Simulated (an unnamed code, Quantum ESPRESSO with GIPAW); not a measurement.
## CaCl2: from the crystal structure to its NMR spectrum

Wanted: NMR shieldings and quadrupolar couplings for each site of CaCl2.

Main program and level: Quantum ESPRESSO with GIPAW 8.0dev (patched build); DFT, PBEsol, plane-wave PAW (pslibrary 1.0.0 recipes), scalar-relativistic, GIPAW; a patched development version of the program.

## Step 1: The structure

The structure is orthorhombic, space group Pnma (No. 62). Conventional cell: a = 7.625 Å, b = 5.141 Å, c = 11.578 Å, α = 90.00°, β = 90.00°, γ = 90.00°. Ca has 5 Cl at 2.58 to 2.74 Å nearest. Nearest to Cl lie 3 Ca at 2.71 to 2.74 Å. Nearest to Cl lie 2 Ca at 2.58 to 2.62 Å. Farther neighbours and most contacts between anions are not listed.

The cell is a computed entry of the Materials Project; it need not be the form that is stable at ambient conditions.

This structure had its atoms relaxed beforehand (DFT, PBEsol, plane-wave PAW, default files (PAW set soft_2), scalar-relativistic, the unnamed code), starting from the database entry, since shieldings follow bond lengths closely.

## Step 2: The SCF step

GIPAW is a response on top of the ground state, so the wavefunctions come first. Their errors pass straight into the induced current, hence the tight threshold. No empty states are asked for: the response is solved without them. The mesh has a spacing of 0.42 Å⁻¹ at most. The PAW files were made with ld1.x from the pslibrary 1.0.0 recipes, with GIPAW reconstruction switched on.

Input file scf.in:

```
&control
  calculation = 'scf'
  prefix = 'x'
  outdir = './tmp/'
  pseudo_dir = './'
/
&system
  ibrav = 0
  nat = 12
  ntyp = 2
  ecutwfc = 55
  ecutrho = 330
  nbnd = 48
/
&electrons
  conv_thr = 1.0d-10
  mixing_beta = 0.7
  electron_maxstep = 100
/
ATOMIC_SPECIES
  Ca 40.078 Ca.pbesol-spn-kjpaw_psl.1.0.0-gipaw.UPF
  Cl 35.450 Cl.pbesol-n-kjpaw_psl.1.0.0-gipaw.UPF
CELL_PARAMETERS angstrom
  7.62454200 0.00000000 0.00000000
  0.00000000 5.14143200 0.00000000
  0.00000000 0.00000000 11.57787800
ATOMIC_POSITIONS crystal
  Ca 0.61966785 0.75000000 0.62239627
  Ca 0.11966785 0.75000000 0.87760373
  Ca 0.38033215 0.25000000 0.37760373
  Ca 0.88033215 0.25000000 0.12239627
  Cl 0.62924523 0.25000000 0.54859443
  Cl 0.37075477 0.75000000 0.45140557
  Cl 0.12924523 0.25000000 0.95140557
  Cl 0.87075477 0.75000000 0.04859443
  Cl 0.44914607 0.75000000 0.81479925
  Cl 0.05085393 0.25000000 0.31479925
  Cl 0.55085393 0.25000000 0.18520075
  Cl 0.94914607 0.75000000 0.68520075
K_POINTS automatic
  2 3 2 1 1 1
```

Launch:

```sh
mpirun -np 4 pw.x -nk 4 -in scf.in > scf.out
```

The program printed:

```text
using ibrav=0 with symmetry is DISCOURAGED, use correct ibrav instead

     suboptimal parallelization: some nodes have no k-points

     bravais-lattice index     =            0
     lattice parameter (alat)  =      14.4083  a.u.
     unit-cell volume          =    3062.8338 (a.u.)^3
     number of atoms/cell      =           12
     number of atomic types    =            2
     number of electrons       =        96.00
     number of Kohn-Sham states=           48
     kinetic-energy cutoff     =      55.0000  Ry
     charge density cutoff     =     330.0000  Ry
     scf convergence threshold =      1.0E-10
     mixing beta               =       0.7000
     number of iterations used =            8  plain     mixing
     Exchange-correlation= SLA-PW-PSX-PSC
                           (   1   4  10   8   0   0   0)
[...]
Ca               10.00    40.07800     Ca( 1.00)
     Cl                7.00    35.45000     Cl( 1.00)

      8 Sym. Ops., with inversion, found ( 6 have fractional translation)
[...]
number of k points=     2
[...]
Dense  grid:   310025 G-vectors     FFT dimensions: (  90,  60, 128)

     Smooth grid:   168619 G-vectors     FFT dimensions: (  72,  48, 108)

     Check: negative core charge=   -0.000001

     Initial potential from superposition of free atoms

     starting charge      95.9815, renormalised to      96.0000
     Starting wfcs are   64 randomized atomic wfcs

     Self-consistent Calculation

     iteration #  1     ecut=    55.00 Ry     beta= 0.70
     Davidson diagonalization with overlap
     ethr =  1.00E-02,  avg # of iterations =  2.0

     Threshold (ethr) on eigenvalues was too large:
     Diagonalizing with lowered threshold

     Davidson diagonalization with overlap
     ethr =  6.37E-04,  avg # of iterations =  4.5

     total energy              =   -1152.27265645 Ry
     estimated scf accuracy    <       0.46181830 Ry

     iteration #  2     ecut=    55.00 Ry     beta= 0.70
     Davidson diagonalization with overlap
     ethr =  4.81E-04,  avg # of iterations =  5.5

     total energy              =   -1152.46062430 Ry
     estimated scf accuracy    <       0.12189844 Ry

     iteration #  3     ecut=    55.00 Ry     beta= 0.70
[...]
total energy              =   -1152.48006238 Ry
     estimated scf accuracy    <       0.01012570 Ry

[...]
total energy              =   -1152.49826601 Ry
[...]
iteration # 22     ecut=    55.00 Ry     beta= 0.70
     Davidson diagonalization with overlap
     ethr =  2.29E-13,  avg # of iterations =  9.0

     total energy              =   -1152.49826601 Ry
     estimated scf accuracy    <          1.0E-10 Ry

     iteration # 23     ecut=    55.00 Ry     beta= 0.70
     Davidson diagonalization with overlap
     ethr =  1.09E-13,  avg # of iterations =  2.0

     End of self-consistent calculation
     [one-electron energies left out]

!    total energy              =   -1152.49826601 Ry
     total all-electron energy =    -12811.376195 Ry
     estimated scf accuracy    <          3.0E-11 Ry

     The total energy is the sum of the following terms:
     one-electron contribution =    -327.79447576 Ry
     hartree contribution      =     189.42523141 Ry
     xc contribution           =    -134.09241225 Ry
     ewald contribution        =    -293.35945474 Ry
     one-center paw contrib.   =    -586.67715466 Ry

     convergence has been achieved in  23 iterations
[...]
JOB DONE.
```

Wall time 1.9 min (4 MPI ranks of AMD EPYC 7R43, shared host); peak memory 2.2 GiB.

It converged in 23 cycles to an estimated accuracy of 3e-11 Ry, on 2 irreducible k-points.

## Step 3: Shieldings

A uniform field breaks periodicity, so gipaw.x applies it as a wave of small q and takes the limit. It solves for the first-order states, builds the induced current and gets the field at each nucleus by Biot–Savart; the PAW spheres add what the smooth waves miss near the nuclei. pawproj makes the reconstruction use the PAW data sets' own projectors.

Input file nmr.in:

```
&inputgipaw
  job = 'nmr'
  prefix = 'x'
  tmp_dir = './tmp/'
  restart_mode = 'from_scratch'
  verbosity = 'low'
  q_gipaw = 0.01
  spline_ps = .true.
  conv_threshold = 1.0d-14
  use_nmr_macroscopic_shape = .false.
  pawproj(1) = .true.
  pawproj(2) = .true.
/
```

Launch:

```sh
mpirun -np 4 gipaw.x -in nmr.in > nmr.out
```

The program printed:

```text
[banner, memory and clock lines left out]
[a note of our patched build left out]

     Parallelizing q-star over 1 images

     IMPORTANT: XC functional enforced from input :
     Exchange-correlation= PBESOL
                           (   1   4  10   8   0   0   0)
     Any further DFT definition will be discarded
     Please, verify this is what you really want

     Check: negative core charge=   -0.000001
[...]
projs nearly linearly dependent: l=0  n1,n2= 1, 2  s=  0.99168239
[...]
alpha_pv=     75.8783 eV

     spline_ps is .false., expect some extrapolation errors

     q-space interpolation up to    66.00 Rydberg

     GIPAW job: nmr
     NMR macroscopic correction: no
[...]
Computing the magnetic susceptibility     isolve=0    ethr=  0.1000E-13
     Starting from scratch
     k-point #    1 of     2      pool #  1    cpu time:       3.8
[...]
End of magnetic susceptibility calculation

     f-sum rule (1st term):
          -102.8515          0.0000          0.0000
             0.0000       -102.8759          0.0000
             0.0000          0.0000       -102.8685

     f-sum rule (2nd term):
            -2.2856          0.0000          0.0000
             0.0000         -2.2629          0.0000
             0.0000          0.0000         -2.2710

     f-sum rule (should be  -105.1422):
          -105.1371          0.0000          0.0000
             0.0000       -105.1388          0.0000
             0.0000          0.0000       -105.1396

[... susceptibilities left out ...]
     Contributions to the NMR chemical shifts: -------------------------------

     Macroscopic shape contribution in ppm:                    0.00
             0.0000          0.0000          0.0000
             0.0000          0.0000          0.0000
             0.0000          0.0000          0.0000

     Core contribution in ppm:

     Atom  1  Ca  pos: (  0.619668  0.505745  0.945110)  core sigma:        1264.01
     Atom  2  Ca  pos: (  0.119668  0.505745  1.332643)  core sigma:        1264.01
     Atom  3  Ca  pos: (  0.380332  0.168582  0.573392)  core sigma:        1264.01
     Atom  4  Ca  pos: (  0.880332  0.168582  0.185859)  core sigma:        1264.01
     Atom  5  Cl  pos: (  0.629245  0.168582  0.833041)  core sigma:        1049.87
     Atom  6  Cl  pos: (  0.370755  0.505745  0.685460)  core sigma:        1049.87
     Atom  7  Cl  pos: (  0.129245  0.168582  1.444711)  core sigma:        1049.87
     Atom  8  Cl  pos: (  0.870755  0.505745  0.073791)  core sigma:        1049.87
     Atom  9  Cl  pos: (  0.449146  0.505745  1.237274)  core sigma:        1049.87
     Atom 10  Cl  pos: (  0.050854  0.168582  0.478023)  core sigma:        1049.87
     Atom 11  Cl  pos: (  0.550854  0.168582  0.281228)  core sigma:        1049.87
     Atom 12  Cl  pos: (  0.949146  0.505745  1.040478)  core sigma:        1049.87

     Bare contribution in ppm:

     Atom  1  Ca  pos: (  0.619668  0.505745  0.945110)  bare sigma:          81.36
[...]
Atom  2  Ca  pos: (  0.119668  0.505745  1.332643)  bare sigma:          81.36
[...]
Atom  3  Ca  pos: (  0.380332  0.168582  0.573392)  bare sigma:          81.36
[...]
Atom  4  Ca  pos: (  0.880332  0.168582  0.185859)  bare sigma:          81.36
[...]
Atom  5  Cl  pos: (  0.629245  0.168582  0.833041)  bare sigma:          66.51
[...]
Atom  6  Cl  pos: (  0.370755  0.505745  0.685460)  bare sigma:          66.51
[...]
Atom  7  Cl  pos: (  0.129245  0.168582  1.444711)  bare sigma:          66.51
[...]
Atom  8  Cl  pos: (  0.870755  0.505745  0.073791)  bare sigma:          66.51
[...]
Atom  9  Cl  pos: (  0.449146  0.505745  1.237274)  bare sigma:          65.01
[...]
Atom 10  Cl  pos: (  0.050854  0.168582  0.478023)  bare sigma:          65.01
[...]
Atom 11  Cl  pos: (  0.550854  0.168582  0.281228)  bare sigma:          65.01
[...]
Atom 12  Cl  pos: (  0.949146  0.505745  1.040478)  bare sigma:          65.01
[...]
Diamagnetic contribution in ppm:

     Atom  1  Ca  pos: (  0.619668  0.505745  0.945110)  dia sigma:          -3.45
[...]
Atom  2  Ca  pos: (  0.119668  0.505745  1.332643)  dia sigma:          -3.45
[...]
Atom  3  Ca  pos: (  0.380332  0.168582  0.573392)  dia sigma:          -3.45
[...]
Atom  4  Ca  pos: (  0.880332  0.168582  0.185859)  dia sigma:          -3.45
[...]
Atom  5  Cl  pos: (  0.629245  0.168582  0.833041)  dia sigma:          -7.92
[...]
Atom  6  Cl  pos: (  0.370755  0.505745  0.685460)  dia sigma:          -7.92
[...]
Atom  7  Cl  pos: (  0.129245  0.168582  1.444711)  dia sigma:          -7.92
[...]
Atom  8  Cl  pos: (  0.870755  0.505745  0.073791)  dia sigma:          -7.92
[...]
Atom  9  Cl  pos: (  0.449146  0.505745  1.237274)  dia sigma:          -7.93
[...]
Atom 11  Cl  pos: (  0.550854  0.168582  0.281228)  dia sigma:          -7.93
[...]
Atom 12  Cl  pos: (  0.949146  0.505745  1.040478)  dia sigma:          -7.93
[...]
Paramagnetic contribution in ppm:

     Atom  1  Ca  pos: (  0.619668  0.505745  0.945110)  para sigma:        -626.07
[...]
Atom  2  Ca  pos: (  0.119668  0.505745  1.332643)  para sigma:        -626.07
[...]
Atom  3  Ca  pos: (  0.380332  0.168582  0.573392)  para sigma:        -626.07
[...]
Atom  4  Ca  pos: (  0.880332  0.168582  0.185859)  para sigma:        -626.07
[...]
Atom  5  Cl  pos: (  0.629245  0.168582  0.833041)  para sigma:        -518.70
[...]
Atom  6  Cl  pos: (  0.370755  0.505745  0.685460)  para sigma:        -518.70
[...]
Atom  7  Cl  pos: (  0.129245  0.168582  1.444711)  para sigma:        -518.70
[...]
Atom  8  Cl  pos: (  0.870755  0.505745  0.073791)  para sigma:        -518.70
[...]
Atom  9  Cl  pos: (  0.449146  0.505745  1.237274)  para sigma:        -535.61
[...]
Atom 10  Cl  pos: (  0.050854  0.168582  0.478023)  para sigma:        -535.61
[...]
Atom 11  Cl  pos: (  0.550854  0.168582  0.281228)  para sigma:        -535.61
[...]
Atom 12  Cl  pos: (  0.949146  0.505745  1.040478)  para sigma:        -535.61
[...]
Paramagnetic US occ-occ contribution in ppm:

     Atom  1  Ca  pos: (  0.619668  0.505745  0.945110)  para_oo sigma:          -1.47
[...]
Atom  2  Ca  pos: (  0.119668  0.505745  1.332643)  para_oo sigma:          -1.47
[...]
Atom  3  Ca  pos: (  0.380332  0.168582  0.573392)  para_oo sigma:          -1.47
[...]
Atom  4  Ca  pos: (  0.880332  0.168582  0.185859)  para_oo sigma:          -1.47
[...]
Atom  5  Cl  pos: (  0.629245  0.168582  0.833041)  para_oo sigma:           1.51
[...]
Atom  6  Cl  pos: (  0.370755  0.505745  0.685460)  para_oo sigma:           1.51
[...]
Atom  7  Cl  pos: (  0.129245  0.168582  1.444711)  para_oo sigma:           1.51
[...]
Atom  8  Cl  pos: (  0.870755  0.505745  0.073791)  para_oo sigma:           1.51
[...]
Atom  9  Cl  pos: (  0.449146  0.505745  1.237274)  para_oo sigma:           1.89
[...]
Atom 10  Cl  pos: (  0.050854  0.168582  0.478023)  para_oo sigma:           1.89
[...]
Atom 11  Cl  pos: (  0.550854  0.168582  0.281228)  para_oo sigma:           1.89
[...]
Atom 12  Cl  pos: (  0.949146  0.505745  1.040478)  para_oo sigma:           1.89
[...]
Paramagnetic US L_R Q_R contribution in ppm:

     Atom  1  Ca  pos: (  0.619668  0.505745  0.945110)  para_lq sigma:         277.17
[...]
Atom  2  Ca  pos: (  0.119668  0.505745  1.332643)  para_lq sigma:         277.17
[...]
Atom  3  Ca  pos: (  0.380332  0.168582  0.573392)  para_lq sigma:         277.17
[...]
Atom  4  Ca  pos: (  0.880332  0.168582  0.185859)  para_lq sigma:         277.17
[...]
Atom  5  Cl  pos: (  0.629245  0.168582  0.833041)  para_lq sigma:         148.05
[...]
Atom  6  Cl  pos: (  0.370755  0.505745  0.685460)  para_lq sigma:         148.05
[...]
Atom  7  Cl  pos: (  0.129245  0.168582  1.444711)  para_lq sigma:         148.05
[...]
Atom  8  Cl  pos: (  0.870755  0.505745  0.073791)  para_lq sigma:         148.05
[...]
Atom  9  Cl  pos: (  0.449146  0.505745  1.237274)  para_lq sigma:         146.82
[...]
Atom 10  Cl  pos: (  0.050854  0.168582  0.478023)  para_lq sigma:         146.82
[...]
Atom 11  Cl  pos: (  0.550854  0.168582  0.281228)  para_lq sigma:         146.82
[...]
Atom 12  Cl  pos: (  0.949146  0.505745  1.040478)  para_lq sigma:         146.82
[...]
Total NMR chemical shifts in ppm: ---------------------------------------
     (adopting the Simpson convention for anisotropy and asymmetry)-----------

     Atom  1  Ca  pos: (  0.619668  0.505745  0.945110)  Total sigma:         991.55
          1016.6772         -0.0000        -31.3867
             0.0000        945.7132          0.0000
           -19.4898          0.0000       1012.2462

     Ca      1    anisotropy:     72.68    eta:    0.8919
[...]
Atom  2  Ca  pos: (  0.119668  0.505745  1.332643)  Total sigma:         991.55
[... its tensor is left out ...]
     Atom  3  Ca  pos: (  0.380332  0.168582  0.573392)  Total sigma:         991.55
[... its tensor is left out ...]
     Atom  4  Ca  pos: (  0.880332  0.168582  0.185859)  Total sigma:         991.55
[... its tensor is left out ...]
     Atom  5  Cl  pos: (  0.629245  0.168582  0.833041)  Total sigma:         739.32
           691.0014          0.0000         -6.4951
            -0.0000        820.1017         -0.0000
            -4.4562          0.0000        706.8437

     Cl      5    anisotropy:    121.18    eta:    0.2384
[...]
Atom  6  Cl  pos: (  0.370755  0.505745  0.685460)  Total sigma:         739.32
[... its tensor is left out ...]
     Atom  7  Cl  pos: (  0.129245  0.168582  1.444711)  Total sigma:         739.32
[... its tensor is left out ...]
     Atom  8  Cl  pos: (  0.870755  0.505745  0.073791)  Total sigma:         739.32
[... its tensor is left out ...]
     Atom  9  Cl  pos: (  0.449146  0.505745  1.237274)  Total sigma:         720.05
           830.2499          0.0000       -190.3757
             0.0000        555.7638          0.0000
          -191.5803          0.0000        774.1220

     Cl      9    anisotropy:    412.75    eta:    0.1940
[...]
Atom 10  Cl  pos: (  0.050854  0.168582  0.478023)  Total sigma:         720.05
[... its tensor is left out ...]
     Atom 11  Cl  pos: (  0.550854  0.168582  0.281228)  Total sigma:         720.05
[... its tensor is left out ...]
     Atom 12  Cl  pos: (  0.949146  0.505745  1.040478)  Total sigma:         720.05
[... its tensor is left out ...]
```

Elapsed: 6.4 min, on 4 MPI ranks; peak memory 1.2 GiB.

The f-sum rule is met to 0.0051 of 105.1 (0.005 %). Converged shieldings require that this miss be small, but a small miss does not prove them.

From the symmetric part of each tensor, with principal values σ11 ≤ σ22 ≤ σ33: σ_iso is their mean, the span is σ33 − σ11 and the skew 3(σ_iso − σ22)/span. (gipaw.x prints an anisotropy in another convention.)

```csv
site,atom no.,atoms in cell,σ_iso (ppm),span (ppm),skew
Ca,1,4,992,94,0.08
Cl(1),5,4,739.3,130.8,0.71
Cl(2),9,4,720.0,439.5,0.76
```

The macroscopic shape term is switched off. For a spherical sample the valence susceptibility of this run would add about 6 ppm to every site, a rough estimate, since the susceptibility converges slowly and lacks part of the PAW terms. Differences within the crystal don't depend on it, but shieldings of different compounds can't be compared to better than a few ppm without it.

In this run the largest span is that of Cl(2) (site symmetry m), with principal values 555.8, 609.2 and 995.2 ppm.

How the isotropic values are made up (ppm). The core part is that of the free atom's core; bare is the current of the smooth valence states; the last two are what the PAW spheres add to the diamagnetic and the paramagnetic current:

```csv
site,core,bare,"reconstruction, dia","reconstruction, para"
Ca,1264.0,81.4,-3.5,-350.4
Cl(1),1049.9,66.5,-7.9,-369.1
Cl(2),1049.9,65.0,-7.9,-386.9
```

[end of part 1 of 2]

[Banner, clock, file and message-heading lines were taken out of the pw.x and gipaw.x logs.]

[Logs are printed without paths, hosts, clocks, repeated set-up lines and the standing remarks that a program may print on its own settings, such as how far it seeks lower states.]

[Hosts, paths, dates, database ids (printed as entryN), source tags and the programs' standing remarks are cut or masked in the printed files.]

[Where no reference line passes its bar on scatter, no shift is given, so a measured shift of this compound may stand uncompared.]
